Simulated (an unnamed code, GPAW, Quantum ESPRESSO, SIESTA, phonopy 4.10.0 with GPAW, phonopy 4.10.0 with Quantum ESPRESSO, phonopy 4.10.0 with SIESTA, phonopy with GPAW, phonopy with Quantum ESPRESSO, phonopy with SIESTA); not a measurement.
# LiH (Fm-3m): frozen phonons in the unit cell

Wanted: relaxed cell and Γ modes of LiH (Fm-3m), from more than one program.

Program: Quantum ESPRESSO 7.5. Level of theory: DFT PBE, plane waves, GBRV ultrasoft pseudopotentials (first level). Results are calculated unless marked as measured.

This is a report of a sequence of runs, with most program output left out.

The database entry behind the starting cell differs from later determinations by our own check (the deuteride, about 0.2 % short), so it need not match the best structure at ambient conditions.

## 1. The structure

The structure is cubic, space group Fm-3m (No. 225). Conventional cell: a = 4.074 Å, b = 4.074 Å, c = 4.074 Å, α = 90.00°, β = 90.00°, γ = 90.00°. Li has 6 H at 2.04 Å nearest. H has 6 Li at 2.04 Å nearest. Farther neighbours are not listed.

## 2. A probe with smearing

A cheap run with smearing and empty bands tells whether the crystal has a gap, which sets the smearing width and the k meshes later on.

This step: DFT PBE, scalar-relativistic, plane waves, PAW; PAW set soft_1 (unnamed code).

Contents of input.yaml:

```yaml
crystal:
  lattice:
    - [-2.03675, 0.0, 2.03675]
    - [0.0, 2.03675, 2.03675]
    - [-2.03675, 2.03675, 0.0]
  atoms:
    - { symbol: Li, position: [0.0, 0.0, 0.0] }
    - { symbol: H, position: [0.5, 0.5, 0.5] }
kpoints:
  mp_grid: { grid: [8, 8, 8] }
hamiltonian:
  xc: pbe
  pseudopotentials: { kind: paw, paw: { folder: soft_1 } }
scf:
  occupations: { method: gaussian, width: 0.1 }
output:
  forces: true
  stress: true
  eigenvalues: true
```

Started as:

```console
$ dft run input.yaml --threads 2 --pin off --max-ram 5120MiB --backend cpu --events-out ev --progress --plain --runs-dir out
```

Wall time 0.75 s (2 threads of Arm Neoverse V2, shared host); peak memory 0.23 GiB; 0.9 s of CPU time.

Numbers from this step:

| Quantity | Value |
| --- | --- |
| pressure | -1.638 GPa |
| gap on the k-mesh | 3.018 eV |
| volume per atom | 8.449 Å³ |

A gap of 3.0 eV opens on this mesh, so the crystal is taken as an insulator; the start stands at -1.6 GPa.

## 3. Relaxing the cell, Quantum ESPRESSO PBE

A level has its own equilibrium cell, which is sought here; levels that aren't relaxed below take the first one's cell. Plane waves with GBRV ultrasoft potentials: the basis doesn't move with the atoms and converges with the cutoff.

This step: DFT PBE, plane waves, GBRV ultrasoft pseudopotentials (Quantum ESPRESSO 7.5).

Contents of relax.py:

```python
import os
import numpy as np
from ase.io import read, write
from ase.calculators.espresso import Espresso, EspressoProfile
from ase.constraints import FixSymmetry
from ase.optimize import BFGS
from ase.filters import FrechetCellFilter

def calculator(label):
    return Espresso(profile=EspressoProfile(command='mpirun -n 2 pw.x -nk 2', pseudo_dir=os.path.abspath('pseudo')), directory=label,
                    pseudopotentials={'Li': 'Li.upf', 'H': 'H.upf'}, kpts=(8, 8, 8),
                    input_data=dict(ecutwfc=61.0, ecutrho=366.0, occupations='smearing', smearing='gaussian', degauss=0.002, conv_thr=1e-10,
                                    mixing_beta=0.7, electron_maxstep=200, tprnfor=True, tstress=True))

atoms = read('POSCAR')
atoms.set_constraint(FixSymmetry(atoms, symprec=1e-3))
atoms.calc = calculator('relax')
opt = BFGS(FrechetCellFilter(atoms), trajectory='relax.traj')
if not opt.run(fmax=0.002, steps=80):
    raise RuntimeError('relaxation not converged')
print('cell', atoms.cell.cellpar().round(4), 'volume per atom', round(atoms.get_volume() / len(atoms), 4))
```

Contents of POSCAR:

```
Li H 
 1.0000000000000000
    -2.0367500000000001    0.0000000000000000    2.0367500000000001
     0.0000000000000000    2.0367500000000001    2.0367500000000001
    -2.0367500000000001    2.0367500000000001    0.0000000000000000
 Li  H  
   1   1
Direct
 -0.0000000000000000  0.0000000000000000 -0.0000000000000000
  0.5000000000000000  0.5000000000000000  0.5000000000000000
```

Started as:

```console
$ python relax.py
```

Relaxation path:

```csv
step,energy less that of the first step (eV),volume (Å³)
1,0.0000,16.90
2,-0.0003,16.87
3,-0.0043,16.05
4,-0.0043,16.09
```

```csv
"conventional cell, symmetrised",before,after,change
a (Å),4.074,4.007,-1.6 %
b (Å),4.074,4.007,-1.6 %
c (Å),4.074,4.007,-1.6 %
volume (Å³/atom),8.45,8.04,-4.8 %
```

Final coordinates:

```xyz
2
Lattice="-2.0036 0.0000 2.0036 0.0000 2.0036 2.0036 -2.0036 2.0036 0.0000" Properties=species:S:1:pos:R:3 pbc="T T T"
Li    0.0000    0.0000    0.0000
H    -2.0036    2.0036    2.0036
```

Worked out from the results:

```
volume per atom : 8.044 Å³
```

The cutoff is raised for this step, since the stress converges more slowly than the forces and a low one would shrink the cell.

## 4. Displaced cells, Quantum ESPRESSO PBE (own cell)

At the zone centre all cells move alike, so single atoms of the unit cell are moved, by 0.02 Å along the few directions that symmetry leaves unlike.

Contents of forces.py:

```python
import os
import numpy as np
from ase.io import read, write
from ase.calculators.espresso import Espresso, EspressoProfile
from glob import glob

def calculator(label):
    return Espresso(profile=EspressoProfile(command='mpirun -n 2 pw.x -nk 2', pseudo_dir=os.path.abspath('pseudo')), directory=label,
                    pseudopotentials={'Li': 'Li.upf', 'H': 'H.upf'}, kpts=(8, 8, 8),
                    input_data=dict(ecutwfc=45.0, ecutrho=270.0, occupations='smearing', smearing='gaussian', degauss=0.002, conv_thr=1e-10,
                                    mixing_beta=0.7, electron_maxstep=200, tprnfor=True, tstress=False))

forces = []
for name in sorted(glob('POSCAR-*')):
    atoms = read(name, format='vasp')
    atoms.calc = calculator(name.replace('POSCAR', 'disp'))
    forces.append(atoms.get_forces())
    print(name, 'energy', round(atoms.get_potential_energy(), 6), 'eV  largest force', round(float(abs(forces[-1]).max()), 5), 'eV/A', flush=True)
np.save('forces.npy', np.array(forces))
```

Contents of POSCAR:

```
Li H 
 1.0000000000000000
    -2.0036186999999992    0.0000000000000000    2.0036186999999996
     0.0000000000000000    2.0036186999999979    2.0036186999999992
    -2.0036186999999992    2.0036186999999979    0.0000000000000000
 Li  H  
   1   1
Direct
  0.0000000000000000  0.0000000000000000  0.0000000000000000
  0.5000000000000000  0.5000000000000001  0.5000000000000000
```

Contents of displace.py:

```python
import phonopy
from phonopy.interface.calculator import read_crystal_structure, write_supercells_with_displacements

cell, info = read_crystal_structure('POSCAR', interface_mode='vasp')
ph = phonopy.Phonopy(cell, supercell_matrix=[1, 1, 1], primitive_matrix='P')
ph.generate_displacements(distance=0.02)
write_supercells_with_displacements('vasp', ph.supercell, ph.supercells_with_displacements)
ph.save('phonopy_disp.yaml')
print(len(ph.supercells_with_displacements), 'displaced supercells of', len(ph.supercell), 'atoms')
```

Started as:

```console
$ python displace.py
$ python forces.py
```

The largest force component is 0.016 eV/Å. The forces are taken at 45 Ry, well under the cutoff of the relaxation, so they carry a larger basis error.

## 5. From forces to phonons, Quantum ESPRESSO PBE (own cell)

Forces over shifts give the constants, symmetry fills in the rest, and the drift of the forces is removed so that the acoustic modes vanish at Γ.

Contents of phonons.py:

```python
import numpy as np
import phonopy

ph = phonopy.load('phonopy_disp.yaml', produce_fc=False, is_nac=False)
f = np.load('forces.npy')
ph.forces = f - f.mean(axis=1, keepdims=True)
ph.produce_force_constants()
ph.symmetrize_force_constants()
ph.run_qpoints([[0, 0, 0]])
print('THz', np.round(ph.qpoints.frequencies[0], 3))
ph.set_irreps([0, 0, 0], degeneracy_tolerance=0.05)
ph.show_irreps()
```

Started as:

```console
$ python phonons.py
```

Numbers from this step:

```yaml
highest_optical_zone_centre_mode_no_lo_to_term: 584.1 cm⁻¹
lowest_optical_zone_centre_mode: 584.1 cm⁻¹
```

No LO-TO term; unit eigenvectors of the mass-weighted matrix. The modes at Γ (shares of kinetic energy by element, %):

```csv
mode,frequency (cm⁻¹),symmetry,Li %,H %
1,0.0,T1u,87,13
2,0.0,T1u,87,13
3,0.0,T1u,87,13
4,584.1,T1u,13,87
5,584.1,T1u,13,87
6,584.1,T1u,13,87
```

Displacements in mode 6 (584.1 cm⁻¹), the largest set to 1:
```
Li1  0.00  0.00 -0.15
H2   0.00  0.00  1.00
```

The lowest optical mode at Γ lies at 584 cm⁻¹.

## 6. Forces on displaced atoms, SIESTA PBE TZP

Strictly confined atomic orbitals (TZP) keep the basis small; forces then carry an error of the basis and a ripple from the real-space grid.

This step: DFT PBE, numerical atomic orbitals (TZP), PseudoDojo norm-conserving pseudopotentials converted to PSML (SIESTA 5.4.2).

Contents of forces.py:

```python
import os
import numpy as np
from ase.io import read, write
from ase.units import Rydberg
from ase.calculators.siesta import Siesta
from ase.calculators.siesta.parameters import Species
from glob import glob

def calculator(label):
    return Siesta(label='siesta', directory=label, command='mpirun -n 2 siesta < PREFIX.fdf > PREFIX.out', xc='PBE', basis_set='TZP',
                  energy_shift=0.01 * Rydberg, mesh_cutoff=800 * Rydberg, spin='non-polarized', pseudo_path=os.path.abspath('pseudo'), symlink_pseudos=True,
                  species=[Species(symbol=e, basis_set='TZP', pseudopotential=e + '.psml') for e in ['Li', 'H']],
                  fdf_arguments={'kgrid.MonkhorstPack': ['8 0 0 0.0', '0 8 0 0.0', '0 0 8 0.0'], 'SCF.DM.Tolerance': 1e-6, 'MaxSCFIterations': 200, 'SCF.MustConverge': True,
                                 'ElectronicTemperature': '0.01 eV', 'SCF.Mixer.Weight': 0.2, 'SCF.Mixer.History': 8, 'Diag.ParallelOverK': True, 'PAO.Polarization.NonPerturbative': True,
                                 'Grid.CellSampling': ['0.5 0.5 0.0', '0.5 0.0 0.5', '0.0 0.5 0.5']})

forces = []
for name in sorted(glob('POSCAR-*')):
    atoms = read(name, format='vasp')
    atoms.calc = calculator(name.replace('POSCAR', 'disp'))
    forces.append(atoms.get_forces())
    print(name, 'energy', round(atoms.get_potential_energy(), 6), 'eV  largest force', round(float(abs(forces[-1]).max()), 5), 'eV/A', flush=True)
np.save('forces.npy', np.array(forces))
```

POSCAR is that of step 4.

displace.py is that of step 4.

Started as:

```console
$ python displace.py
$ python forces.py
```

Worked out from the results:

- net force left over, by displaced cell: 1.00e-4, 1.00e-5 eV/Å

The largest force component is 0.016 eV/Å.

## 7. Force constants by phonopy, SIESTA PBE TZP

phonons.py is that of step 5.

Started as:

```console
$ python phonons.py
```

Worked out from the results:

| Property | Result |
| --- | --- |
| highest optical zone-centre mode (no LO-TO term) | 588.4 cm⁻¹ |
| lowest optical zone-centre mode | 588.4 cm⁻¹ |

No LO-TO term; unit eigenvectors of the mass-weighted matrix. Modes at Γ, with each element's share of the kinetic energy:

```csv
mode,frequency (cm⁻¹),symmetry,Li %,H %
1,0.0,T1u,87,13
2,0.0,T1u,87,13
3,0.0,T1u,87,13
4,588.4,T1u,13,87
5,588.4,T1u,13,87
6,588.4,T1u,13,87
```

The highest optical mode goes from 584 cm⁻¹ in the first level to 588 cm⁻¹ in the same cell.

## 8. The two compared: Quantum ESPRESSO PBE GBRV ultrasoft 45 (own cell) and SIESTA PBE TZP

Both runs label their modes, so like is set beside like.

The SIESTA run has an energy shift of 0.01 Ry.

Worked out from the results:

| Quantity | Value |
| --- | --- |
| root-mean-square difference | 4.2 cm⁻¹ |
| largest difference | 4.2 cm⁻¹ |

Optical modes, paired by symmetry label. Frequencies side by side, by row:

```csv
q (reciprocal lattice),mode,Quantum ESPRESSO PBE GBRV ultrasoft 45 (own cell) (cm⁻¹),SIESTA PBE TZP (cm⁻¹)
0 0 0,4,584.1,588.4
0 0 0,5,584.1,588.4
0 0 0,6,584.1,588.4
```

The largest difference on the solved modes is 4.2 cm⁻¹, 0.72 % of the first level's highest frequency, on a mode that goes from 584 to 588 cm⁻¹.

## 9. Forces on displaced atoms, SIESTA PBE DZP

Strictly confined atomic orbitals (DZP) keep the basis small; forces then carry an error of the basis and a ripple from the real-space grid.

This step: DFT PBE, numerical atomic orbitals (DZP), PseudoDojo norm-conserving pseudopotentials converted to PSML (SIESTA 5.4.2).

forces.py, as its differences from that of step 6:

```diff
@@ -9,5 +9,5 @@
 def calculator(label):
-    return Siesta(label='siesta', directory=label, command='mpirun -n 2 siesta < PREFIX.fdf > PREFIX.out', xc='PBE', basis_set='TZP',
-                  energy_shift=0.01 * Rydberg, mesh_cutoff=800 * Rydberg, spin='non-polarized', pseudo_path=os.path.abspath('pseudo'), symlink_pseudos=True,
-                  species=[Species(symbol=e, basis_set='TZP', pseudopotential=e + '.psml') for e in ['Li', 'H']],
+    return Siesta(label='siesta', directory=label, command='mpirun -n 2 siesta < PREFIX.fdf > PREFIX.out', xc='PBE', basis_set='DZP',
+                  energy_shift=0.002 * Rydberg, mesh_cutoff=800 * Rydberg, spin='non-polarized', pseudo_path=os.path.abspath('pseudo'), symlink_pseudos=True,
+                  species=[Species(symbol=e, basis_set='DZP', pseudopotential=e + '.psml') for e in ['Li', 'H']],
                   fdf_arguments={'kgrid.MonkhorstPack': ['8 0 0 0.0', '0 8 0 0.0', '0 0 8 0.0'], 'SCF.DM.Tolerance': 1e-6, 'MaxSCFIterations': 200, 'SCF.MustConverge': True,
```

POSCAR is that of step 6.

displace.py is that of step 6.

Started as:

```console
$ python displace.py
$ python forces.py
```

Worked out from the results:

| Item | Value |
| --- | --- |
| net force left over, by displaced cell | 5.00e-5, 3.00e-5 eV/Å |

The largest force component is 0.016 eV/Å.

## 10. From forces to phonons, SIESTA PBE DZP

phonons.py is that of step 7.

Started as:

```console
$ python phonons.py
```

Worked out from the results:

```yaml
highest_optical_zone_centre_mode_no_lo_to_term: 594.2 cm⁻¹
lowest_optical_zone_centre_mode: 594.2 cm⁻¹
```

No LO-TO term; unit eigenvectors of the mass-weighted matrix. Modes at Γ, with each element's share of the kinetic energy:

```csv
mode,frequency (cm⁻¹),symmetry,Li %,H %
1,0.0,T1u,87,13
2,0.0,T1u,87,13
3,0.0,T1u,87,13
4,594.2,T1u,13,87
5,594.2,T1u,13,87
6,594.2,T1u,13,87
```

The highest optical mode goes from 584 cm⁻¹ in the first level to 594 cm⁻¹ in the same cell.

## 11. Side by side: Quantum ESPRESSO PBE GBRV ultrasoft 45 (own cell) and SIESTA PBE DZP

The SIESTA run has an energy shift of 0.002 Ry.

Numbers from this step:

| Property | Result |
| --- | --- |
| root-mean-square difference | 10.08 cm⁻¹ |
| largest difference | 10.08 cm⁻¹ |

Optical modes, paired by symmetry label. Frequencies side by side, by row:

```csv
q (reciprocal lattice),mode,Quantum ESPRESSO PBE GBRV ultrasoft 45 (own cell) (cm⁻¹),SIESTA PBE DZP (cm⁻¹)
0 0 0,4,584.1,594.2
0 0 0,5,584.1,594.2
0 0 0,6,584.1,594.2
```

The largest difference on the solved modes is 10.1 cm⁻¹, 1.7 % of the first level's highest frequency, on a mode that goes from 584 to 594 cm⁻¹.

## 12. Displaced cells, GPAW PBE szp(dzp)

Atomic orbitals (szp(dzp)) on a grid make a smaller and less complete basis than plane waves.

This step: DFT PBE, scalar-relativistic, numerical atomic orbitals (szp(dzp)), GPAW PAW setups (GPAW 26.7.0).

Contents of forces.py:

```python
import os
import numpy as np
from ase.io import read, write
from gpaw import GPAW, FermiDirac
from glob import glob
from ase.parallel import parprint, world

def calculator(label):
    return GPAW(mode='lcao', basis='szp(dzp)', h=0.14, xc='PBE', kpts={'size': (8, 8, 8), 'gamma': True},
                occupations=FermiDirac(0.01), convergence={'density': 1e-7}, maxiter=200, txt=label + '.txt')

forces = []
for name in sorted(glob('POSCAR-*')):
    atoms = read(name, format='vasp')
    atoms.calc = calculator(name.replace('POSCAR', 'disp'))
    forces.append(atoms.get_forces())
    parprint(name, 'energy', round(atoms.get_potential_energy(), 6), 'eV  largest force', round(float(abs(forces[-1]).max()), 5), 'eV/A', flush=True)
if world.rank == 0:
    np.save('forces.npy', np.array(forces))
```

POSCAR is that of step 9.

displace.py is that of step 9.

Started as:

```console
$ python displace.py
$ mpirun -n 2 gpaw python forces.py
```

Worked out from the results:

| Property | Result |
| --- | --- |
| net force left over, by displaced cell | 6.30e-4, 0.00259 eV/Å |

The largest force components lie between 0.022 and 0.024 eV/Å.

## 13. Force constants by phonopy, GPAW PBE szp(dzp)

phonons.py is that of step 10.

Started as:

```console
$ python phonons.py
```

Worked out from the results:

```
highest optical zone-centre mode (no LO-TO term) : 698.3 cm⁻¹
lowest optical zone-centre mode                  : 698.3 cm⁻¹
```

No LO-TO term; unit eigenvectors of the mass-weighted matrix. The modes at Γ (shares of kinetic energy by element, %):

```csv
mode,frequency (cm⁻¹),symmetry,Li %,H %
1,0.0,T1u,87,13
2,0.0,T1u,87,13
3,0.0,T1u,87,13
4,698.3,T1u,13,87
5,698.3,T1u,13,87
6,698.3,T1u,13,87
```

The highest optical mode goes from 584 cm⁻¹ in the first level to 698 cm⁻¹ in the same cell.

## 14. The two compared: Quantum ESPRESSO PBE GBRV ultrasoft 45 (own cell) and GPAW PBE szp(dzp)

Numbers from this step:

```
root-mean-square difference : 114.2 cm⁻¹
largest difference          : 114.2 cm⁻¹
```

Optical modes, paired by symmetry label. Frequencies side by side, by row:

```csv
q (reciprocal lattice),mode,Quantum ESPRESSO PBE GBRV ultrasoft 45 (own cell) (cm⁻¹),GPAW PBE szp(dzp) (cm⁻¹)
0 0 0,4,584.1,698.3
0 0 0,5,584.1,698.3
0 0 0,6,584.1,698.3
```

The largest difference on the solved modes is 114.2 cm⁻¹, 20 % of the first level's highest frequency, on a mode that goes from 584 to 698 cm⁻¹. With one functional a miss of this size is no scatter between programs: it points to the atomic-orbital basis or the pseudopotentials of the second run.

## 15. The ladder

Results are set side by side.

Optical modes at the zone centre, no LO-TO term. Levels:

```csv
level,volume (Å³/atom),highest (cm⁻¹),median (cm⁻¹),lowest optical (cm⁻¹),imaginary modes
Quantum ESPRESSO PBE GBRV ultrasoft 45 (own cell),8.044,584.1,584.1,584.1,0
SIESTA PBE TZP,8.044,588.4,588.4,588.4,0
SIESTA PBE DZP,8.044,594.2,594.2,594.2,0
GPAW PBE szp(dzp),8.044,698.3,698.3,698.3,0
```

The highest mode spans 584.1 to 698.3 cm⁻¹ over the rows.

## 16. What came out

```
space group after relaxation                                                       : Fm-3m
highest and lowest optical mode, Quantum ESPRESSO PBE GBRV ultrasoft 45 (own cell) : 584 and 584 cm⁻¹
highest and lowest optical mode, SIESTA PBE TZP                                    : 588 and 588 cm⁻¹
highest and lowest optical mode, SIESTA PBE DZP                                    : 594 and 594 cm⁻¹
highest and lowest optical mode, GPAW PBE szp(dzp)                                 : 698 and 698 cm⁻¹
highest optical zone-centre mode (no LO-TO term) (first level)                     : 584.1 cm⁻¹
```

What this shows: With Quantum ESPRESSO PBE the optical modes of LiH at the zone centre lie at 584 cm⁻¹, so it is stable at Γ. Without the LO-TO term the highest polar mode is the transverse one. In the first level's cell, SIESTA PBE TZP misses Quantum ESPRESSO PBE GBRV ultrasoft 45 by 0.72 %, and GPAW PBE szp(dzp), the farthest, misses it by 20 % of its highest frequency (root mean square). Of the further levels SIESTA PBE TZP and SIESTA PBE DZP stand closest, 1.0 % apart by the same measure. No row of the table has an imaginary mode at the zone centre; other wavevectors were not solved. No LO-TO term was added to the displaced-cell results, so polar modes near Γ lack their splitting. These are harmonic frequencies at zero temperature: anharmonic shifts and linewidths and thermal expansion are left out.

[Host names and launcher messages were left out of these logs when they were recorded.]

[Logs are printed without paths, hosts, clocks, repeated set-up lines and the standing remarks that a program may print on its own settings, such as how far it seeks lower states.]

[Hosts, paths, dates, database ids (printed as entryN), source tags and the programs' standing remarks are cut or masked in the printed files.]
